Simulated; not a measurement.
# Polarisability and absorbance of two-dimensional GaSe (model structure)

Wanted: the polarisability per area and the absorbance of a GaSe (model structure) sheet. The structure is a model built here, which may or may not match a known phase.

Calculated with an electronic-structure code; DFT, PBE, plane-wave PAW, default files, scalar-relativistic, independent-particle optical response without local fields.

## 1. The structure

The cell holds 4 atoms: 2 Se and 2 Ga. Its edges and angles: a = 3.818 Å, b = 3.818 Å, c = 33.478 Å, α = 90.0°, β = 90.0°, γ = 60.0°. All S replaced by Se in a single layer of GaS. Vacuum lies along c. The height across the vacuum is the one that the program set for its solve, not the one typed.

## 2. Relaxation

The structure was built or cut out here, so it is relaxed before any spectrum is computed.

This step: DFT, PBE, plane-wave PAW, default files, scalar-relativistic, relaxation.

Input file input.yaml:

```yaml
crystal:
  lattice:
    - [3.8179626, 0.0, 0.0]
    - [1.9089813, 3.3064526, 0.0]
    - [0.0, 0.0, 20.56739631]
  atoms:
    - { symbol: Se, position: [0.0, 0.0, 0.61763827] }
    - { symbol: Se, position: [0.33333333, 0.33333333, 0.38236173] }
    - { symbol: Ga, position: [0.66666667, 0.66666667, 0.56274955] }
    - { symbol: Ga, position: [0.66666667, 0.66666667, 0.43725045] }
  periodic: [true, true, false]
kpoints:
  mp_grid: { grid: [8, 8, 1] }
scf:
  occupations: { method: fermi_dirac, width: 0.05 }
hamiltonian:
  xc: pbe
  pseudopotentials: { kind: paw }
output:
  forces: true
  stress: true
relax:
  f_tol: 0.02
  max_steps: 50
  cell: {}
```

Run with:

```bash
$ dft run input.yaml --threads 4 --pin off --max-ram 8192MiB --backend cpu --events-out ev --progress --plain --runs-dir out
```

Numbers of over 12 decimals in the logs are rounded to 6 here.

The program printed:

```text
Warning: crystal.periodic: the lattice vector that does not repeat stood 0.000° off the slab's normal, 20.567 Å along it as the deck builds it. The run solves the slab on a vector along the normal, 33.478 Å long, with every atom where it was (on the deck's vector they left 15.73 Å outside them, and the widest stretch free of ions among them is 2.58 Å). A fractional position that the run reports is one of the run's ce [...]
crystal.periodic: the lattice vector that does not repeat stood 0.000° off the slab's normal, 20.567 Å along it as the deck builds it. The run solves the slab on a vector along the normal, 33.478 Å long, with every atom where it was (on the deck's vector they left 15.73 Å outside them, and the widest stretch free of ions among them is 2.58 Å). A fractional position that the run reports is one of the run's cell, which [...]
Engine: dft, x86_64-unknown-linux-gnu
Pseudopotentials: kind: paw
Pseudopotential: Se, paw, valence charge 16, recommended cutoff 420 eV (normal), Se.paw
Pseudopotential: Ga, paw, valence charge 13, recommended cutoff 420 eV (normal), Ga.paw
Functional definition: PBE
  parameter kappa = 0.804
  parameter beta = 0.066725
  exchange = pbe_x(kappa = kappa, mu = beta*pi^2/3)
  correlation = pbe_c(beta = beta)
Crystal: 4 atoms, lattice volume = 422.624 Å³
Basis set: ecut = 420 eV, 8295 PW (Γ), exchange–correlation on 54×54×450 points (8 copies of the dense FFT grid, shifted against one another)
Bands: 35, of which v1, the nominal top of the filled ones, is band 29 counted from 1 (28 counted from 0)
Symmetry: 12 space group operations
Space group: P-3m1 (ITA 164), of the structure as read, at distance tolerance 7.5e-5 Å
k-points: 10 of 64
Non-local potential: Se, projectors of the file, l = 0: 2, l = 1: 2, l = 2: 3, l = 3: 1
Non-local potential: Ga, projectors of the file, l = 0: 2, l = 1: 2, l = 2: 3, l = 3: 1
PAW form: soft (Blöchl's): semilocal exchange-correlation on the pseudo side does not see the compensation charge
PAW one-centre angular grid: Se, 590 points (default); XC on 64 Gauss nodes
PAW one-centre angular grid: Ga, 590 points (default); XC on 64 Gauss nodes
Initial density: superposition of atomic densities (neutral atoms: chi_scale 0, normalization atom), corrected by the library's trained network
Initial wavefunctions: pseudopotential atomic-orbital guess
Functional: x = pbe(κ = 0.804, μ = 0.219515), c = pbe(β = 0.066725)
SCF iter   1: F=—  HF=-18506.505995 eV  |F-HF|=—  |Δ(HF+E_count)|=         —  Δρ=9.51e-4  dr2=4.83e-3  ethr=1.77e-3  ⟨swp⟩=10.9  Hψ=1861  notcnv=0
preconditioner: auto → Resta (q_TF=auto, 1.959 Å⁻¹)  ε∞=1.6  [insulator: Δε(μ)=1.517 eV  Ē_g=14.429 eV  σ=0.050 eV  W_gap=1.00  n_scr=50 (ndim 8)  ℏωp=11.1 eV  f_vac=0.748  D(μ)=0.00/eV (n_scr^D=0)  ε∞_Penn≈1.6  vacuum switching on, ρ_ref=1.5e-2 e/Å³]
SCF iter   2: F=—  HF=-18506.503998 eV  |F-HF|=—  |Δ(HF+E_count)|=   2.00e-3  Δρ=6.15e-4  dr2=2.50e-3  ethr=8.32e-6  ⟨swp⟩=3.1  Hψ=865  notcnv=0  defer=14
SCF iter   3: F=—  HF=-18506.503452 eV  |F-HF|=—  |Δ(HF+E_count)|=   5.46e-4  Δρ=3.05e-4  dr2=3.24e-4  ethr=4.31e-6  ⟨swp⟩=2.1  Hψ=527  notcnv=0  defer=14
SCF iter   4: F=—  HF=-18506.503709 eV  |F-HF|=—  |Δ(HF+E_count)|=   2.57e-4  Δρ=1.42e-4  dr2=9.31e-5  ethr=5.59e-7  ⟨swp⟩=3.0  Hψ=675  notcnv=0  defer=14
SCF iter   5: F=—  HF=-18506.503661 eV  |F-HF|=—  |Δ(HF+E_count)|=   4.77e-5  Δρ=5.23e-5  dr2=9.16e-6  ethr=1.60e-7  ⟨swp⟩=2.6  Hψ=557  notcnv=0  defer=14
SCF iter   6: F=—  HF=-18506.503663 eV  |F-HF|=—  |Δ(HF+E_count)|=   1.95e-6  Δρ=1.33e-5  dr2=5.44e-7  ethr=1.58e-8  ⟨swp⟩=2.9  Hψ=617  notcnv=0  defer=14
SCF iter   7: F=-18506.503664 eV  HF=-18506.503664 eV  |F-HF|=2.46e-8  |Δ(HF+E_count)|=   9.16e-7  Δρ=1.51e-6  dr2=1.11e-8  ethr=1.72e-10  ⟨swp⟩=6.7  Hψ=1656  notcnv=0
SCF 1 converged in 7 iterations: F = -18506.503664 eV  dr2 = 1.11e-8
  greatest PAW one-centre occupation: 1.000 electrons in one spin orbital (limit 2), on the Se atom at site 1 (counted from 0), in its partial waves of l = 2
relax step   1: F+E_penalty+E_count = -18506.50366380 eV  Δ(F+E_penalty+E_count) = +0.000e0 eV  max|allowed force component| = 8.786e-1 eV/Å  Δτ_max = 0.0000 Å  P = +0.903 N/m  Ω = 422.624 Å³  fix = [c, alpha, beta]  reactions: c +0.000 N/m  (7 SCF iters, dr2 threshold 1.00e-7 eV, accepted)
Crystal: 4 atoms, lattice volume = 421.691 Å³
Basis set: ecut = 420 eV, 8259 PW (Γ), exchange–correlation on 54×54×450 points (8 copies of the dense FFT grid, shifted against one another)
Initial density: handed on by an earlier stage of this run
Initial wavefunctions: those handed on with the density
iter 1 solved again at ethr=1.57e-5 eV; its pass at ethr=3.10e-3 eV (dr2=9.12e-3 eV) is discarded
SCF iter   1: F=—  HF=-18506.548920 eV  |F-HF|=—  |Δ(HF+E_count)|=         —  Δρ=2.76e-3  dr2=9.01e-3  ethr=1.57e-5  ⟨swp⟩=2.5  Hψ=1849  notcnv=0
preconditioner: auto → Resta (q_TF=auto, 1.960 Å⁻¹)  ε∞=1.6  [insulator: Δε(μ)=1.787 eV  Ē_g=14.406 eV  σ=0.050 eV  W_gap=1.00  n_scr=50 (ndim 8)  ℏωp=11.1 eV  f_vac=0.749  D(μ)=0.00/eV (n_scr^D=0)  ε∞_Penn≈1.6  vacuum switching on, ρ_ref=1.5e-2 e/Å³]
SCF iter   2: F=—  HF=-18506.549077 eV  |F-HF|=—  |Δ(HF+E_count)|=   1.57e-4  Δρ=1.38e-3  dr2=2.34e-3  ethr=1.55e-5  ⟨swp⟩=1.3  Hψ=353  notcnv=0
SCF iter   3: F=—  HF=-18506.549590 eV  |F-HF|=—  |Δ(HF+E_count)|=   5.14e-4  Δρ=1.34e-4  dr2=1.53e-4  ethr=4.03e-6  ⟨swp⟩=2.2  Hψ=555  notcnv=0
SCF iter   4: F=—  HF=-18506.549538 eV  |F-HF|=—  |Δ(HF+E_count)|=   5.20e-5  Δρ=6.96e-5  dr2=5.14e-5  ethr=2.63e-7  ⟨swp⟩=3.0  Hψ=668  notcnv=0
SCF iter   5: F=—  HF=-18506.549535 eV  |F-HF|=—  |Δ(HF+E_count)|=   3.20e-6  Δρ=2.72e-5  dr2=2.18e-6  ethr=8.86e-8  ⟨swp⟩=2.3  Hψ=438  notcnv=0
SCF iter   6: F=-18506.549534 eV  HF=-18506.549534 eV  |F-HF|=4.55e-8  |Δ(HF+E_count)|=   1.03e-6  Δρ=6.44e-6  dr2=2.14e-7  ethr=6.90e-10  ⟨swp⟩=6.6  Hψ=1691  notcnv=0
SCF 2 converged in 6 iterations: F = -18506.549534 eV  dr2 = 2.14e-7
relax step   2: F+E_penalty+E_count = -18506.54953419 eV  Δ(F+E_penalty+E_count) = -4.587e-2 eV  max|allowed force component| = 2.588e-1 eV/Å  Δτ_max = 0.0732 Å  P = +0.090 N/m  Ω = 421.691 Å³  energy of the carried Pulay correction = +3.872e-5 eV  fix = [c, alpha, beta]  reactions: c +0.000 N/m  (6 SCF iters, dr2 threshold 4.00e-7 eV, accepted)
Crystal: 4 atoms, lattice volume = 423.938 Å³
Basis set: ecut = 420 eV, 8307 PW (Γ), exchange–correlation on 54×54×450 points (8 copies of the dense FFT grid, shifted against one another)
iter 1 solved again at ethr=1.12e-6 eV; its pass at ethr=3.10e-3 eV (dr2=6.50e-4 eV) is discarded
SCF iter   1: F=—  HF=-18506.553552 eV  |F-HF|=—  |Δ(HF+E_count)|=         —  Δρ=6.07e-4  dr2=6.29e-4  ethr=1.12e-6  ⟨swp⟩=3.4  Hψ=2006  notcnv=0
preconditioner: auto → Resta (q_TF=auto, 1.958 Å⁻¹)  ε∞=1.6  [insulator: Δε(μ)=1.683 eV  Ē_g=14.410 eV  σ=0.050 eV  W_gap=1.00  n_scr=50 (ndim 8)  ℏωp=11.1 eV  f_vac=0.750  D(μ)=0.00/eV (n_scr^D=0)  ε∞_Penn≈1.6  vacuum switching on, ρ_ref=1.5e-2 e/Å³]
SCF iter   2: F=—  HF=-18506.553463 eV  |F-HF|=—  |Δ(HF+E_count)|=   8.82e-5  Δρ=3.02e-4  dr2=1.45e-4  ethr=1.08e-6  ⟨swp⟩=2.0  Hψ=421  notcnv=0
SCF iter   3: F=—  HF=-18506.553452 eV  |F-HF|=—  |Δ(HF+E_count)|=   1.09e-5  Δρ=6.68e-5  dr2=1.01e-4  ethr=2.50e-7  ⟨swp⟩=2.7  Hψ=575  notcnv=0
SCF iter   4: F=—  HF=-18506.553432 eV  |F-HF|=—  |Δ(HF+E_count)|=   2.05e-5  Δρ=1.93e-5  dr2=1.55e-6  ethr=1.73e-7  ⟨swp⟩=2.6  Hψ=468  notcnv=0
SCF iter   5: F=-18506.553433 eV  HF=-18506.553433 eV  |F-HF|=4.34e-7  |Δ(HF+E_count)|=   1.18e-6  Δρ=1.09e-5  dr2=2.77e-7  ethr=6.90e-10  ⟨swp⟩=6.1  Hψ=1612  notcnv=0
SCF 3 converged in 5 iterations: F = -18506.553433 eV  dr2 = 2.77e-7
relax step   3: F+E_penalty+E_count = -18506.55343271 eV  Δ(F+E_penalty+E_count) = -3.899e-3 eV  max|allowed force component| = 4.158e-2 eV/Å  Δτ_max = 0.0157 Å  P = +0.103 N/m  Ω = 423.938 Å³  energy of the carried Pulay correction = -5.440e-5 eV  fix = [c, alpha, beta]  reactions: c +0.000 N/m  (5 SCF iters, dr2 threshold 4.00e-7 eV, accepted)
[...]
relax step   4: F+E_penalty+E_count = -18506.55354329 eV  Δ(F+E_penalty+E_count) = -1.106e-4 eV  max|allowed force component| = 5.551e-3 eV/Å  Δτ_max = 0.0023 Å  P = +0.042 N/m  Ω = 424.383 Å³  energy of the carried Pulay correction = -7.279e-5 eV  fix = [c, alpha, beta]  reactions: c +0.000 N/m  (4 SCF iters, dr2 threshold 1.08e-7 eV, accepted)
Initial wavefunctions: pseudopotential atomic-orbital guess (no wavefunctions were taken with the density)
iter 1 solved again at ethr=5.92e-7 eV; its pass at ethr=3.10e-3 eV (dr2=3.43e-4 eV) is discarded
SCF iter   1: F=—  HF=-18506.549826 eV  |F-HF|=—  |Δ(HF+E_count)|=         —  Δρ=9.27e-5  dr2=8.79e-7  ethr=5.92e-7  ⟨swp⟩=4.8  Hψ=3008  notcnv=0
preconditioner: auto → Resta (q_TF=auto, 1.958 Å⁻¹)  ε∞=1.6  [insulator: Δε(μ)=1.669 eV  Ē_g=14.399 eV  σ=0.050 eV  W_gap=1.00  n_scr=50 (ndim 8)  ℏωp=11.1 eV  f_vac=0.750  D(μ)=0.00/eV (n_scr^D=0)  ε∞_Penn≈1.6  vacuum switching on, ρ_ref=1.5e-2 e/Å³]
SCF iter   2: F=—  HF=-18506.552157 eV  |F-HF|=—  |Δ(HF+E_count)|=   2.33e-3  Δρ=4.65e-5  dr2=3.11e-7  ethr=1.52e-9  ⟨swp⟩=4.1  Hψ=885  notcnv=0
SCF iter   3: F=—  HF=-18506.553241 eV  |F-HF|=—  |Δ(HF+E_count)|=   1.08e-3  Δρ=1.79e-5  dr2=1.57e-7  ethr=5.37e-10  ⟨swp⟩=3.8  Hψ=636  notcnv=0
SCF iter   4: F=—  HF=-18506.553606 eV  |F-HF|=—  |Δ(HF+E_count)|=   3.65e-4  Δρ=1.01e-6  dr2=2.55e-9  ethr=2.70e-10  ⟨swp⟩=2.9  Hψ=479  notcnv=0
SCF iter   5: F=—  HF=-18506.553612 eV  |F-HF|=—  |Δ(HF+E_count)|=   5.12e-6  Δρ=1.86e-7  dr2=6.43e-10  ethr=4.39e-12  ⟨swp⟩=3.5  Hψ=744  notcnv=0
SCF iter   6: F=—  HF=-18506.553611 eV  |F-HF|=—  |Δ(HF+E_count)|=   8.03e-8  Δρ=1.41e-7  dr2=6.49e-11  ethr=1.11e-12  ⟨swp⟩=2.2  Hψ=542  notcnv=0
SCF iter   7: F=-18506.553612 eV  HF=-18506.553612 eV  |F-HF|=1.73e-8  |Δ(HF+E_count)|=   9.09e-8  Δρ=2.89e-8  dr2=9.03e-12  ethr=1.00e-12  ⟨swp⟩=8.9  Hψ=2129  notcnv=0
SCF 5 converged in 7 iterations: F = -18506.553612 eV  dr2 = 9.03e-12
relax step   5: F+E_penalty+E_count = -18506.55361156 eV  Δ(F+E_penalty+E_count) = -6.827e-5 eV  max|allowed force component| = 5.535e-3 eV/Å  Δτ_max = 0.0000 Å  P = +0.041 N/m  Ω = 424.383 Å³  fix = [c, alpha, beta]  reactions: c +0.000 N/m  stress off target by 4.12e-2 N/m on what of the cell is left free  SCF on the basis re-selected at this cell (its energy is not comparable with the rows above)  (7 SCF iters)
basis re-selected at this cell: Δ(F+E_penalty+E_count) = -6.827e-5 eV, ΔP = -0.000 N/m vs the last step (what re-selecting the basis moved, of the pressure what is left beyond the Pulay correction that the steps carried, after the strain that the cell walked since its last selection, with what the two solves' SCF thresholds leave and, on support functions, any second-order correction that the steps lacked; it is no m [...]
SCF converged after 7 iterations
Free energy (F): -18506.553612 eV
Harris-Foulkes:  -18506.553612 eV  (|F-HF|=1.73e-8)
Internal energy: -18506.553612 eV  (E = F + TS)
E sigma→0 (E₀):  -18506.553612 eV
Fermi energy:    -4.881947 eV
--- Per-component energies (eV) ---
  E_band       = -1647.748439
  E_kinetic    = 466.185680
  E_local      = -154677.541417  (includes V_loc(G=0)·N_el)
  E_nonlocal   = -342.142290
  E_hartree    = 76800.376608
  E_xc         = -345.395006
  E_vxc        = -310.568367  (∫ρ·V_xc dr)
  E_paw        = -7800.155578  (= ΣΔE_a)
  E_vpaw       = -384.434931  (= ΣTr[D̂ρ^β])
  E_aug_tail   = -0.001367  (compensation charges beyond the density's cutoff)
  E_ewald      = 67392.119760
  E_smearing   = -0.000000  (= −TS)
  E_closure    = -0.000000  (closes the sum)
  Σ components = -18506.553612   (vs F -18506.553612, Δ=0.00e0)
--- Forces (eV/Å), atoms counted from 1 ---
  atom   1  Se    -0.00000000    -0.00000000     0.00543754
  atom   2  Se    -0.00000000     0.00000000    -0.00543754
  atom   3  Ga    -0.00000000     0.00000000    -0.00553516
  atom   4  Ga     0.00000000    -0.00000000     0.00553516
  max |Σ_I F_I| component: 8.10e-18 eV/Å
--- 2D stress c σ (N/m, compression-positive) ---
        0.041222      -0.000000       0.000000
       -0.000000       0.041222       0.000000
        0.000000       0.000000       0.000000
  P = ½ c Tr σ = 0.0412 N/m
--- Relaxed structure (4 steps of the walk, 4 accepted, 1 SCFs on fresh bases) ---
  F+E_penalty+E_count = -18506.55361156 eV   max|allowed force component| = 5.535e-3 eV/Å   (the final SCF, on the basis selected at the relaxed cell)
  cell:  # Å, volume = 424.3832 Å³
    - [3.825901, 0.0, 0]
    - [1.912950, 3.313327, 0]
    - [0, 0, 33.478052]
  atoms:
    - { symbol: Se, position: [4.115733664666075e-17, -3.1803264415558614e-18, 0.378715] }
    - { symbol: Se, position: [0.333333, 0.333333, 0.235639] }
    - { symbol: Ga, position: [0.666667, 0.666667, 0.343941] }
    - { symbol: Ga, position: [0.666667, 0.666667, 0.270414] }
```

It took 7.5 s on 4 threads of AMD EPYC 9R14 (Zen 4), shared host; peak memory 0.89 GiB.

With the open boundary the program solves in a cell lengthened to 33.5 Å along the normal; volumes below are of that cell.

The steps of the relaxation:

```csv
step,energy less that of the first step (eV),largest force component (eV/Å),volume (Å³)
1,0.0000,0.8786,422.62
2,-0.0459,0.2588,421.69
3,-0.0498,0.0416,423.94
4,-0.0499,0.0056,424.38
5*,-0.0499,0.0055,424.38
```

Relaxation steps marked * repeat the geometry before them on a plane-wave basis chosen anew for their cell, so energy and pressure can jump there.

The run keeps the 12 symmetry operations that it works with, so distortions that break them were not tested.

```csv
cell as run,before,after,change
a (Å),3.818,3.826,+0.2 %
b (Å),3.818,3.826,+0.2 %
```

The atoms that moved most (Å, along periodic axes as changes of fractional coordinates times the final cell, across vacuum about the mean position):

```csv
atom,dx,dy,dz,length
Ga4,0.000,0.000,0.060,0.060
Ga3,0.000,0.000,-0.060,0.060
Se2,0.000,0.000,0.025,0.025
Se1,0.000,0.000,-0.025,0.025
```

Final coordinates:

```xyz
4
Lattice="3.8259 0.0000 0.0000 1.9130 3.3133 0.0000 0.0000 0.0000 33.4781" Properties=species:S:1:pos:R:3
Se    0.0000    0.0000   12.6787
Se    1.9130    1.1044    7.8887
Ga    3.8259    2.2089   11.5145
Ga    3.8259    2.2089    9.0529
```

The relaxation ends with a largest force component of 0.0055 eV/Å.

## 3. Ground state and bands

The self-consistent density comes first; it also tells whether there is a gap, which decides the occupations and the need for a Drude term.

This step: DFT, PBE, plane-wave PAW, default files, scalar-relativistic, ground state.

The cell differs from the one that the last finished run ended in (c 33.478 → 19.790 Å).

Input file input.yaml:

```yaml
crystal:
  lattice:
    - [3.8259006632, 0.0, 0.0]
    - [1.9129503316, 3.3133271667, 0.0]
    - [0.0, 0.0, 19.79]
  atoms:
    - { symbol: Se, position: [0.0, 0.0, 0.6210185794] }
    - { symbol: Se, position: [0.3333333333, 0.3333333333, 0.3789814206] }
    - { symbol: Ga, position: [0.6666666667, 0.6666666667, 0.5621916285] }
    - { symbol: Ga, position: [0.6666666667, 0.6666666667, 0.4378083715] }
kpoints:
  mp_grid: { grid: [8, 8, 1] }
  band_path:
    path:
      - [0.0, 0.0, 0.0]
      - [0.0, -0.5, 0.0]
      - [0.33333333, -0.33333333, 0.0]
      - [0.0, 0.0, 0.0]
    npoints: 20
scf:
  occupations: { method: fermi_dirac, width: 0.05 }
  n_extra_bands: 8
hamiltonian:
  xc: pbe
  pseudopotentials: { kind: paw }
output:
  forces: true
  stress: true
  populations: true
  write_bands: true
```

The program printed:

```text
[...]
Crystal: 4 atoms, lattice volume = 250.867 Å³
Basis set: ecut = 420 eV, 4903 PW (Γ), exchange–correlation on 54×54×270 points (8 copies of the dense FFT grid, shifted against one another)
Bands: 37, of which v1, the nominal top of the filled ones, is band 29 counted from 1 (28 counted from 0)
Symmetry: 12 space group operations
[...]
k-points: 10 of 64
[...]
SCF iter   1: F=—  HF=-18506.555225 eV  |F-HF|=—  |Δ(HF+E_count)|=         —  Δρ=1.20e-3  dr2=3.15e-3  ethr=1.77e-3  ⟨swp⟩=6.9  Hψ=1606  notcnv=0  defer=1
[...]
SCF iter   7: F=-18506.553613 eV  HF=-18506.553613 eV  |F-HF|=6.15e-8  |Δ(HF+E_count)|=   3.69e-8  Δρ=5.13e-6  dr2=5.08e-8  ethr=1.72e-10  ⟨swp⟩=9.9  Hψ=1862  notcnv=0
SCF 1 converged in 7 iterations: F = -18506.553613 eV  dr2 = 5.08e-8
[...]
NSCF: frozen V_eff on 61 k-points
SCF converged after 7 iterations
Free energy (F): -18506.553613 eV
[...]
Internal energy: -18506.553613 eV  (E = F + TS)
E sigma→0 (E₀):  -18506.553613 eV
Fermi energy:    -0.029607 eV
[...]
--- Forces (eV/Å), atoms counted from 1 ---
  atom   1  Se    -0.00000000     0.00000000     0.00541986
  atom   2  Se    -0.00000000    -0.00000000    -0.00541986
  atom   3  Ga    -0.00000000    -0.00000000    -0.00556413
  atom   4  Ga     0.00000000     0.00000000     0.00556413
  max |Σ_I F_I| component: 3.79e-18 eV/Å
--- Stress (GPa, compression-positive) ---
        0.020811       0.000000      -0.000000
        0.000000       0.020811      -0.000000
        0.000000      -0.000000       0.007899
  P = ⅓ Tr σ = 0.0165 GPa (0.165 kbar)
--- Band table (eV; the first three rows and the last of 10) ---
  k-point 0: bands = [... 25 lower, -1.6085, -1.5203, -1.5203, -1.0110, 0.7523, 1.8476, 3.6863, 3.6863, ... 4 higher]
  k-point 1: bands = [... 25 lower, -2.4441, -1.8553, -1.7184, -0.9173, 1.5604, 2.6133, 3.1335, 3.9396, ... 4 higher]
  k-point 2: bands = [... 25 lower, -3.0800, -2.3405, -2.1422, -1.0965, 1.6375, 2.3812, 3.0927, 4.2796, ... 4 higher]
  k-point 9: bands = [... 25 lower, -4.3564, -2.8865, -2.7656, -2.1865, 2.0736, 2.5075, 2.6467, 5.0351, ... 4 higher]
--- Löwdin populations: 4 sites ---
  site symbol       q [e]
     0     Se     16.0456
     1     Se     16.0456
     2     Ga     12.8905
     3     Ga     12.8905
  spilling = 0.002204 (of n_electrons = 58.000000)
```

Elapsed: 2.6 s, on 4 threads; peak memory 0.76 GiB.

Numbers from this step:

| Quantity | Value |
| --- | --- |
| free energy | -18506.5536 eV |
| Fermi energy | -0.02961 eV |
| gap by band count | 1.670 eV |
| electrons | 58 |
| symmetry operations | 12 |
| gap on the path | 1.667 eV |
| least direct gap on the path | 1.763 eV |

There is a gap, 1.67 eV on the path, so no carriers' term is needed. The cell is left with forces up to 0.01 eV/Å after its relaxation.

Electronic bands along the path, in eV, zero at the Fermi level; v1 is the highest filled band, c1 the lowest empty one:

```csv
point,v4,v3,v2,v1,c1,c2,c3,c4
Γ,-1.58,-1.49,-1.49,-0.98,0.78,1.88,3.72,3.72
halfway,-3.05,-2.31,-2.11,-1.07,1.67,2.41,3.12,4.31
M,-3.28,-2.85,-2.61,-1.83,1.23,1.81,2.21,4.34
halfway,-3.85,-3.06,-2.82,-1.93,1.84,2.32,3.14,3.82
K,-4.50,-2.64,-2.64,-2.44,2.33,2.46,2.46,5.65
halfway,-3.00,-2.85,-2.76,-1.11,2.42,2.54,3.42,4.10
Γ,-1.58,-1.49,-1.49,-0.98,0.78,1.88,3.72,3.72
```

(Continued in part 2 of 2.)

[Logs are printed without paths, hosts, clocks, repeated set-up lines and the standing remarks that a program may print on its own settings, such as how far it seeks lower states.]

[Hosts, paths, dates, database ids (printed as entryN), source tags and the programs' standing remarks are cut or masked in the printed files.]
